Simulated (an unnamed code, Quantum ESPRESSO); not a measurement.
**Polarisability and absorbance of two-dimensional ZnF2 (model structure)**

Wanted: the polarisability per area and the absorbance of a ZnF2 (model structure) sheet. The structure is a model built here, which may or may not match a known phase. The cell is first relaxed with the unnamed code.

Method: DFT, PBE, plane waves with norm-conserving potentials (PseudoDojo), scalar-relativistic, independent-particle optical response without local fields and without the non-local commutator, in Quantum ESPRESSO 7.5.

This is a report of a sequence of runs, with most program output left out.

### Step 1. Set-up

The cell holds 3 atoms: 1 Zn and 2 F. Cell: a = 2.781 Å, b = 2.781 Å, c = 27.809 Å, α = 90.0°, β = 90.0°, γ = 90.0°. All Cl replaced by F in a single layer of ZnCl2. Vacuum lies along c. The height across the vacuum is the one that the program set for its solve, not the one typed.

### Step 2. Relaxation

The structure was built or cut out here, so it is relaxed before any spectrum is computed.

This step: DFT, PBE, plane-wave PAW, default files, scalar-relativistic, relaxation (unnamed code).

The input, input.yaml:

```yaml
crystal:
  lattice:
    - [2.78067485, 0.0, 0.0]
    - [0.0, 2.78067485, 0.0]
    - [0.0, 0.0, 18.6675]
  atoms:
    - { symbol: Zn, position: [0.0, 0.0, 0.5] }
    - { symbol: F, position: [0.5, 0.0, 0.55369536] }
    - { symbol: F, position: [0.0, 0.5, 0.44630464] }
  periodic: [true, true, false]
kpoints:
  mp_grid: { grid: [8, 8, 1] }
scf:
  occupations: { method: fermi_dirac, width: 0.05 }
hamiltonian:
  xc: pbe
output:
  forces: true
  stress: true
relax:
  f_tol: 0.02
  max_steps: 50
  cell: {}
```

Command:

```
dft run input.yaml --threads 4 --pin off --max-ram 8192MiB --backend cpu --events-out ev --progress --plain --runs-dir out
```

The job ended after 21 s (4 threads of Arm Neoverse V2, shared host; peak memory 0.57 GiB).

With the open boundary the program solves in a cell lengthened to 27.8 Å along the normal; volumes below are of that cell.

The steps of the relaxation:

| step | energy less that of the first step (eV) | largest force component (eV/Å) | volume (Å³) |
| --- | --- | --- | --- |
| 1 | 0.0000 | 5.2939 | 215.03 |
| 2 | -1.2569 | 2.5286 | 236.50 |
| 3 | -1.7670 | 0.7668 | 259.00 |
| 4 | -1.8178 | 0.2054 | 268.08 |
| 5 | -1.8216 | 0.0745 | 267.87 |
| 6 | -1.8237 | 0.0034 | 266.30 |
| 7* | -1.9968 | 0.0365 | 266.30 |
| 8 | -2.0763 | 0.0454 | 283.82 |
| 9 | -2.0896 | 0.0755 | 308.42 |
| 10 | -2.0944 | 0.0178 | 305.87 |
| 11* | -2.1604 | 0.0014 | 305.87 |
| 12 | -2.1652 | 0.0001 | 315.08 |
| 13 | -2.1627 | 0.0036 | 320.70 |
| 14* | -2.1745 | 0.0006 | 320.70 |
| 15 | -2.1736 | 0.0009 | 322.59 |
| 16* | -2.1747 | 0.0006 | 322.59 |

Relaxation steps marked * repeat the geometry before them on a plane-wave basis chosen anew for their cell, so energy and pressure can jump there.

Forces are held to the 8 operations that the run works with; a distortion that breaks them can't arise in this run.

| cell as run | before | after | change |
| --- | --- | --- | --- |
| a (Å) | 2.781 | 3.406 | +22.5 % |
| b (Å) | 2.781 | 3.406 | +22.5 % |

The atoms that moved most (Å, along periodic axes as changes of fractional coordinates times the final cell, across vacuum about the mean position):

| atom | dx | dy | dz | length |
| --- | --- | --- | --- | --- |
| F3 | 0.000 | 0.000 | 0.085 | 0.085 |
| F2 | 0.000 | 0.000 | -0.085 | 0.085 |

The relaxed structure:

```xyz
3
Lattice="3.4059 0.0000 0.0000 0.0000 3.4059 0.0000 0.0000 0.0000 27.8094" Properties=species:S:1:pos:R:3
Zn    0.0000    0.0000    9.3337
F     1.7029    0.0000   10.2514
F     0.0000    1.7029    8.4161
```

The relaxation ends with a largest force component of 6.1e-4 eV/Å.

### Step 3. Ground state

The self-consistent density comes first; it also tells whether there is a gap, which decides the occupations and the need for a Drude term.

This step: DFT, PBE, plane waves with norm-conserving potentials (PseudoDojo), scalar-relativistic, ground state (Quantum ESPRESSO 7.5).

The cell differs from the one that the last finished run ended in (c 27.809 → 18.668 Å).

The input, scf.in:

```
&control
  calculation = 'scf'
  prefix = 'x'
  outdir = './tmp'
  pseudo_dir = './'
  verbosity = 'high'
/
&system
  ibrav = 0
  nat = 3
  ntyp = 2
  ecutwfc = 90
  occupations = 'smearing'
  smearing = 'fd'
  degauss = 0.003675
  nbnd = 21
/
&electrons
  conv_thr = 1e-09
  electron_maxstep = 100
/
ATOMIC_SPECIES
  Zn 1.0 Zn.upf
  F 1.0 F.upf
CELL_PARAMETERS angstrom
  3.405888376000 0.000000000000 0.000000000000
  0.000000000000 3.405888376000 0.000000000000
  0.000000000000 0.000000000000 18.667500000000
ATOMIC_POSITIONS crystal
  Zn 1.000000000000 0.000000000000 0.500000000000
  F 0.500000000000 0.000000000000 0.549157150000
  F 1.000000000000 0.500000000000 0.450842850000
K_POINTS automatic
  7 7 1 0 0 0
```

Command:

```
mpirun -n 4 pw.x -nk 4 -in scf.in
```

Hardware: 4 MPI ranks.

Read-outs, printed or worked out from the files:

- total energy: -516.8 Ry
- gap on the k-mesh: 4.535 eV
- direct gap on the mesh: 4.638 eV

There is a gap, 4.54 eV on this mesh (points off the mesh can give less), so no carriers' term is needed.

### Step 4. Ground state with the final occupations

With the gap or the metal settled, the ground state is repeated with the fitting occupations, and the later steps take its density.

scf.in, as its differences from that of step 3:

```diff
@@ -12,6 +12,3 @@
   ecutwfc = 90
-  occupations = 'smearing'
-  smearing = 'fd'
-  degauss = 0.003675
-  nbnd = 21
+  occupations = 'fixed'
 /
```

Command:

```
mpirun -n 4 pw.x -nk 4 -in scf.in
```

### Step 5. Bands on the whole mesh, 17×17×1

The response needs many more empty bands than the density does.

This step: DFT, PBE, plane waves with norm-conserving potentials (PseudoDojo), scalar-relativistic, bands at fixed density (Quantum ESPRESSO 7.5).

nscf.in, as its differences from scf.in of step 4:

```diff
@@ -1,3 +1,3 @@
 &control
-  calculation = 'scf'
+  calculation = 'nscf'
   prefix = 'x'
@@ -5,3 +5,2 @@
   pseudo_dir = './'
-  verbosity = 'high'
 /
@@ -13,2 +12,5 @@
   occupations = 'fixed'
+  nbnd = 49
+  nosym = .true.
+  noinv = .true.
 /
@@ -17,2 +19,3 @@
   electron_maxstep = 100
+  diago_full_acc = .true.
 /
@@ -30,2 +33,2 @@
 K_POINTS automatic
-  7 7 1 0 0 0
+  17 17 1 0 0 0
```

Command:

```
mpirun -n 4 pw.x -nk 4 -in nscf.in
```

### Step 6. Dielectric function

With the density converged, the vertical transitions are summed over the zone.

This step: DFT, PBE, plane waves with norm-conserving potentials (PseudoDojo), scalar-relativistic, independent-particle optical response without local fields and without the non-local commutator (Quantum ESPRESSO 7.5).

The input, epsilon.in:

```
&inputpp
  prefix = 'x'
  outdir = './tmp'
  calculation = 'eps'
/
&energy_grid
  smeartype = 'gauss'
  intersmear = 0.2
  wmin = 0.0
  wmax = 15
  nw = 500
/
```

Command:

```
mpirun -n 4 epsilon.x -nk 4 -in epsilon.in
```

Hardware: 4 MPI ranks.

Read-outs, printed or worked out from the files:

```
static polarisability along x : 0.6251 Å
strongest absorbance peak     : 11.18 eV
peak absorbance               : 6.843 %
```

The absorbance of the free sheet, E ∥ x or y has structure finer than the step of the table below, so its rows give means over 0.5 eV, whole bins alone (the curve runs from 0 to 15 eV). Peaks (eV: height): 5.14: 2.73, 8.00: 3.30, 11.18: 6.84.

Values under the direct gap are tails of Lorentzian lines. Table of absorbance of the free sheet, E ∥ x or y by photon energy; means over each step:

| photon energy (eV) | absorbance of the free sheet, E ∥ x or y (%) |
| --- | --- |
| 0.5 | 3.4e-4 |
| 1.0 | 0.00134 |
| 1.5 | 0.00319 |
| 2.0 | 0.00629 |
| 2.5 | 0.0114 |
| 3.0 | 0.0206 |
| 3.5 | 0.0392 |
| 4.0 | 0.0925 |
| 4.5 | 0.629 |
| 5.0 | 2.50 |
| 5.5 | 2.43 |
| 6.0 | 2.26 |
| 6.5 | 2.09 |
| 7.0 | 2.07 |
| 7.5 | 2.28 |
| 8.0 | 2.95 |
| 8.5 | 2.46 |
| 9.0 | 3.89 |
| 9.5 | 4.98 |
| 10.0 | 5.02 |
| 10.5 | 5.18 |
| 11.0 | 6.27 |
| 11.5 | 5.77 |
| 12.0 | 4.97 |
| 12.5 | 4.79 |
| 13.0 | 4.90 |
| 13.5 | 4.66 |
| 14.0 | 4.62 |
| 14.5 | 5.36 |

The Im polarisability per area, E ∥ x or y has structure finer than the step of the table below, so its rows give means over 0.5 eV, whole bins alone (the curve runs from 0 to 15 eV). Peaks (eV: height): 4.90: 0.859, 5.77: 0.736, 6.13: 0.646, 7.97: 0.672, 9.50: 0.920, 11.18: 1.03.

Values under the direct gap are tails of Lorentzian lines. The Im polarisability per area, E ∥ x or y by photon energy; means over each step:

photon energy (eV), Im polarisability per area, E ∥ x or y (Å) and a bar:
```
      0.5       0.00 
      1.0       0.00 
      1.5       0.00 
      2.0       0.00 
      2.5       0.01 
      3.0       0.01 
      3.5       0.02 #
      4.0       0.04 #
      4.5       0.22 #######
      5.0       0.80 #########################
      5.5       0.71 ######################
      6.0       0.61 ###################
      6.5       0.52 ################
      7.0       0.47 ###############
      7.5       0.49 ###############
      8.0       0.60 ###################
      8.5       0.47 ###############
      9.0       0.71 ######################
      9.5       0.87 ###########################
     10.0       0.83 ##########################
     10.5       0.82 ##########################
     11.0       0.96 ##############################
     11.5       0.84 ##########################
     12.0       0.69 ######################
     12.5       0.63 ####################
     13.0       0.62 ####################
     13.5       0.57 ##################
     14.0       0.54 #################
     14.5       0.61 ###################
```

Re polarisability per area, E ∥ x or y against photon energy:

photon energy (eV), Re polarisability per area, E ∥ x or y (Å) and a bar from the least value:
```
      0.0       0.63 #################
      0.5       0.63 #################
      1.0       0.64 #################
      1.5       0.65 #################
      2.0       0.67 ##################
      2.5       0.70 ##################
      3.0       0.74 ###################
      3.5       0.81 #####################
      4.0       0.93 #######################
      4.5       1.23 ##############################
      5.0       0.94 ########################
      5.5       0.53 ###############
      6.0       0.53 ###############
      6.5       0.52 ###############
      7.0       0.50 ##############
      7.5       0.53 ###############
      8.0       0.49 ##############
      8.5       0.49 ##############
      9.0       0.72 ###################
      9.5       0.45 #############
     10.0       0.33 ##########
     10.5       0.24 ########
     11.0       0.26 #########
     11.5       0.04 ####
     12.0      -0.15 
     12.5       0.02 ####
     13.0      -0.03 ##
     13.5      -0.07 ##
     14.0      -0.03 ###
     14.5       0.02 ####
     15.0      -0.02 ###
```

### Step 7. Outcome

```
static polarisability along x : 0.625 Å
strongest absorbance peak     : 11.2 eV
peak absorbance               : 6.84 %
```

In words: At this level (PBE, independent particles) the ZnF2 sheet has a static in-plane polarisability of 0.63 Å and absorbs 0.0 % of green light at normal incidence. In the base run the highest peak of the absorbance is 6.8 % of normally incident light, at 11.18 eV (E ∥ x, up to 15 eV). Excitons and phonon-assisted transitions are missing, and so are local fields; PBE gaps are as a rule too small, which pulls the onset down and the polarisability up. epsilon.x leaves out the commutator of the non-local potential, so its intensities are off, as a rule too high. The sum runs over mesh points, so small or evenly spaced maxima can still be ripples of the mesh. In the base run the cell is 18.7 Å high, and the in-plane polarisability is (ε − 1) times that height over 4π; a run in another cell uses its own height.

[Machine, clock, banner and «Message from routine» lines are left out of the logs.]

[Logs are printed without paths, hosts, clocks, repeated set-up lines and the standing remarks that a program may print on its own settings, such as how far it seeks lower states.]

[Hosts, paths, dates, database ids (printed as entryN), source tags and the programs' standing remarks are cut or masked in the printed files.]
